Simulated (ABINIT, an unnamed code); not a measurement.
# Do two plane-wave codes agree on CaO2 (I4/mmm)?, part 3 of 3

Aim: repeat a many-body step on CaO2 (I4/mmm) in a second program.

ABINIT 10.8.3 and the unnamed code; PBEsol and many-body steps on it, plane waves. Known limits of the many-body steps: not at the basis limit; coarse k mesh.

So far. Step 6 (ABINIT, norm-conserving, contour deformation): Against G0W0 in ABINIT (4×4×4 mesh, 34 bands, screening to 114.3 eV, Godby-Needs plasmon pole), the gap moves by −0.163 eV. Step 7 (unnamed code, norm-conserving, Godby-Needs plasmon pole): Against G0W0 in ABINIT (4×4×4 mesh, 34 bands, screening to 114.3 eV, Godby-Needs plasmon pole), the gap moves by −0.009 eV.

## (8) the unnamed code, PAW, contour deformation

This step: G0W0 on PBEsol, plane waves, PAW.

The input, input.yaml:

```yaml
crystal:
  lattice:
    - [-1.6401221511, 1.6401221511, 3.35756846]
    - [1.6401221511, -1.6401221511, 3.35756846]
    - [1.6401221511, 1.6401221511, -3.35756846]
  atoms:
    - { symbol: Ca, position: [0.5, 0.5, 0.0] }
    - { symbol: O, position: [0.88795098, 0.88795098, 0.0] }
    - { symbol: O, position: [0.11204902, 0.11204902, 0.0] }
kpoints:
  mp_grid: { grid: [4, 4, 4] }
hamiltonian:
  xc: pbesol
scf:
  occupations: { method: fixed }
gw:
  n_empty_bands: 23
  ecut_chi: 114.29
  qp_bands: [v2, c2]
  qp_kpoints: [[0.5, 0.5, 0.5], [-0.25, -0.25, 0.25], [0.0, 0.0, 0.0]]
  screening: { model: contour_deformation }
```

Started as:

```bash
$ dft run input.yaml --threads 4 --pin off --max-ram 7372MiB --backend cpu --events-out ev --progress --plain --runs-dir out
```

Numbers of over 12 decimals in the logs are rounded to 6 here.

The log of the run:

```text
[...]
Crystal: 3 atoms, lattice volume = 36.127 Å³
Basis set: ecut = 420 eV, 719 PW (Γ)
Bands: 15, of which v1, the nominal top of the filled ones, is band 11 counted from 1 (10 counted from 0)
Symmetry: 16 space group operations
[...]
k-points: 13 of 64
[...]
SCF iter   1: F=—  HF=-2916.203197 eV  |F-HF|=—  |Δ(HF+E_count)|=         —  Δρ=1.33e-2  dr2=4.50e-2  ethr=1.77e-3  ⟨swp⟩=4.1  Hψ=1029  notcnv=0  defer=11
[...]
SCF iter   6: F=-2916.190044 eV  HF=-2916.190044 eV  |F-HF|=2.51e-9  |Δ(HF+E_count)|=   7.31e-8  Δρ=1.12e-5  dr2=2.02e-8  ethr=4.55e-10  ⟨swp⟩=4.5  Hψ=830  notcnv=0
SCF 1 converged in 6 iterations: F = -2916.190044 eV  dr2 = 2.02e-8
[...]
NSCF: frozen V_eff on 13 k-points
G₀W₀ screening: q 1/13
[... further progress lines ...]
[...]
SCF converged after 6 iterations
Free energy (F): -2916.190044 eV
[...]
Internal energy: -2916.190044 eV  (E = F + TS)
E sigma→0 (E₀):  -2916.190044 eV
Fermi energy:    7.856707 eV
[...]
--- Band table (eV; the first three rows and the last of 13) ---
  k-point 0: bands = [... 7 lower, 4.4409, 4.4409, 6.7157, 6.7157, 11.4817, 12.3701, 13.4255, 14.7310]
  k-point 1: bands = [... 7 lower, 3.1581, 4.1059, 5.8704, 7.4126, 12.1948, 13.8771, 14.5547, 14.6942]
  k-point 2: bands = [... 7 lower, 3.1298, 3.9960, 5.1462, 7.1663, 11.9038, 14.9871, 15.3162, 15.4894]
  k-point 12: bands = [... 7 lower, 3.9846, 3.9846, 7.8567, 7.8567, 10.8678, 10.8694, 14.0318, 15.0023]
--- G₀W₀: contour deformation, 6 samples at zero and on the imaginary axis and 1 off it, 64 q-points, 23 empty bands' worth ---
[...]
0    10      6.7157   -25.3714     5.2610   -19.4411  0.7512     6.0373     6.0464  root
     0    11      6.7157   -25.3714     5.2610   -19.4411  0.7512     6.0373     6.0464  root
     0    12     11.4817    -6.9014    -4.3169   -13.7268  0.8297    14.1158    13.9902  root ?
     0    13     12.3701   -14.0341    -5.2864   -21.8071  0.7329    15.0485    14.8566  root ?
     8    10      7.3245   -26.2487     5.2586   -20.4022  0.7565     6.7306     6.7365  root
     8    11      7.3245   -26.2487     5.2586   -20.4022  0.7565     6.7306     6.7365  root
     8    12     10.8580   -12.2133    -4.2669   -18.7237  0.7795    13.2037    13.1015  root ?
     8    13     11.1536    -6.6657    -4.1849   -13.2452  0.8332    13.6512    13.5482  root ?
    12    10      7.8567   -27.0243     5.2690   -21.2394  0.7595     7.3368     7.3409  root
    12    11      7.8567   -27.0243     5.2690   -21.2394  0.7595     7.3368     7.3409  root
    12    12     10.8678    -6.4978    -4.0858   -12.8908  0.8358    13.2621    13.1750  root
    12    13     10.8694   -12.8151    -4.3173   -19.3329  0.7733    13.1714    13.0700  root ?
```

Run time: 1.3 s. Hardware: 4 threads of Arm Neoverse V2, shared host; peak memory 0.26 GiB; 3.8 s of CPU time.

This step gave:

```
G0W0 gap on the points computed : 5.729 eV
starting gap on the mesh        : 3.001 eV
Z at the valence top            : 0.7595
Z at the conduction bottom      : 0.7733
k of the valence top            : -0.5, -0.5, -0.5
k of the conduction bottom      : -0.5, -0.5, -0.5
gap by the linearised equation  : 5.835 eV
```

Against G0W0 in ABINIT (4×4×4 mesh, 34 bands, screening to 114.3 eV, contour deformation), the gap moves by +0.085 eV.

## (9) the unnamed code, norm-conserving, contour deformation

This step: G0W0 on PBEsol, plane waves, norm-conserving pseudopotentials.

input.yaml: that of step 8 with these lines changed.

```diff
@@ -13,2 +13,3 @@
   xc: pbesol
+  pseudopotentials: { kind: nc, accuracy: standard }
 scf:
@@ -21 +22,4 @@
   screening: { model: contour_deformation }
+  pair_densities: pseudo
+basis:
+  ecutwfc: 979.61
```

The log of the run:

```text
[...]
Crystal: 3 atoms, lattice volume = 36.127 Å³
Basis set: ecut = 979.61 eV, 2525 PW (Γ)
Bands: 15, of which v1, the nominal top of the filled ones, is band 11 counted from 1 (10 counted from 0)
Symmetry: 16 space group operations
[...]
k-points: 13 of 64
[...]
8    12     10.8753   -11.2130    -4.1932   -17.5435  0.7779    13.1067    13.0126  root
     8    13     11.2414    -6.2603    -4.0955   -12.6696  0.8328    13.6531    13.5553  root
    12    10      7.9411   -26.0784     5.2657   -20.2248  0.7598     7.3478     7.3532  root
    12    11      7.9411   -26.0784     5.2657   -20.2248  0.7598     7.3478     7.3532  root
    12    12     10.8764   -11.6830    -4.2382   -17.9952  0.7718    13.0407    12.9504  root
    12    13     10.9556    -6.1217    -4.0037   -12.3564  0.8354    13.2694    13.1865  root
[key lines of the parts left out:]
SCF converged after 8 iterations
Free energy (F): -1950.070268 eV
Fermi energy:    7.941125 eV
```

Elapsed: 2.3 s, on 4 threads; peak memory 0.3 GiB; 8.2 s of CPU time.

Numbers from this step:

```yaml
g0w0_gap_on_the_points_computed: 5.597 eV
starting_gap_on_the_mesh: 2.934 eV
k_of_the_valence_top: -0.5, -0.5, -0.5
k_of_the_conduction_bottom: -0.5, -0.5, -0.5
gap_by_the_linearised_equation: 5.693 eV
```

Against G0W0 in ABINIT (4×4×4 mesh, 34 bands, screening to 114.3 eV, contour deformation), the gap moves by −0.047 eV.

## (10) The runs together

Times are wall times on the hardware named with each run, good to a factor of about two. A run's time includes the screening step that it read.

```csv
run,mesh,bands,screening cutoff (eV),DFT gap (eV),gap on the mesh (eV),direct (eV),ε∞ used,time
"ABINIT, norm-conserving, Godby-Needs plasmon pole",4×4×4,34,114.3,2.935,5.807,5.807,3.33,-
"ABINIT, norm-conserving, contour deformation",4×4×4,34,114.3,2.935,5.644,5.644,3.33,-
"unnamed code, norm-conserving, Godby-Needs plasmon pole",4×4×4,34,114.29,2.934,5.798,-,3.40,2.3 s
"unnamed code, PAW, contour deformation",4×4×4,34,114.29,3.001,5.729,-,3.40,1.3 s
"unnamed code, norm-conserving, contour deformation",4×4×4,34,114.29,2.934,5.597,-,3.40,2.3 s
```

## (11) Outcome

```yaml
abinit_norm_conserving_godby_needs_plasmon_pole: 5.807 eV
abinit_norm_conserving_contour_deformation: 5.644 eV
dft_norm_conserving_godby_needs_plasmon_pole: 5.798 eV
dft_paw_contour_deformation: 5.729 eV
dft_norm_conserving_contour_deformation: 5.597 eV
known_limits: not at the basis limit; coarse k mesh
```

**Reading.** The unnamed code, norm-conserving, Godby-Needs plasmon pole lies −0.009 eV from ABINIT, norm-conserving, Godby-Needs plasmon pole; the starts differ by −0.001 eV and the shifts by −0.009 eV. The unnamed code solves the quasiparticle equation for its root while ABINIT linearises it; linearised, the unnamed code gives 5.807 eV, +0.000 eV from ABINIT. The unnamed code, PAW, contour deformation lies +0.085 eV from ABINIT, norm-conserving, contour deformation; the starts differ by +0.066 eV and the shifts by +0.019 eV. The unnamed code solves the quasiparticle equation for its root while ABINIT linearises it; linearised, the unnamed code gives 5.835 eV, +0.191 eV from ABINIT. The unnamed code, norm-conserving, contour deformation lies −0.047 eV from ABINIT, norm-conserving, contour deformation; the starts differ by −0.001 eV and the shifts by −0.046 eV. The unnamed code solves the quasiparticle equation for its root while ABINIT linearises it; linearised, the unnamed code gives 5.693 eV, +0.049 eV from ABINIT. Rows with PAW differ in potentials and in the treatment of core-valence exchange; only pairs with norm-conserving files and the same frequency model test the programs themselves. The unnamed code builds its density on the GW mesh itself and its time holds the whole chain; ABINIT read a density from a denser mesh. Bands and cutoff are finite, so the gap is not at the basis limit. The miss can reach some tenths of an eV and take either sign; the mesh is an error of its own. In the G0W0 runs levels were corrected at 3 k points alone, so a gap called «on the mesh» is the least over those, and an edge elsewhere would be missed. A denser mesh or path gives a starting gap of 2.76 eV: the GW mesh misses a band edge, so its gaps are not the fundamental one. The 4×4×4 mesh is coarse for this cell (its supercell is 16 Å along the shortest edge). The RPA ε∞ on it, from the PBEsol start, is 3.32 and 3.58; such meshes misread the long-range screening, most where the gap is narrow. The program marks a band-edge row as in doubt, so the gap is less sure than its digits.

[Paths, hosts, dates, memory and timing lines, banners, echoed tables and standing remarks are left out of the program output.]

[Logs are printed without paths, hosts, clocks, repeated set-up lines and the standing remarks that a program may print on its own settings, such as how far it seeks lower states.]

[Runs of the session that timed out or met a known fault of the program may be left out.]

[Hosts, paths, dates, database ids (printed as entryN), source tags and the programs' standing remarks are cut or masked in the printed files.]

[G0W0 gaps are taken among the corrected bands and points alone; a level outside them can change the order at an edge.]

[Where the unnamed code stands beside ABINIT at settings called matched, ABINIT's density can come from a denser mesh and the files from another edition; pairs whose starting gaps differed by over 0.03 eV were left out, so agreement reads better than it is.]
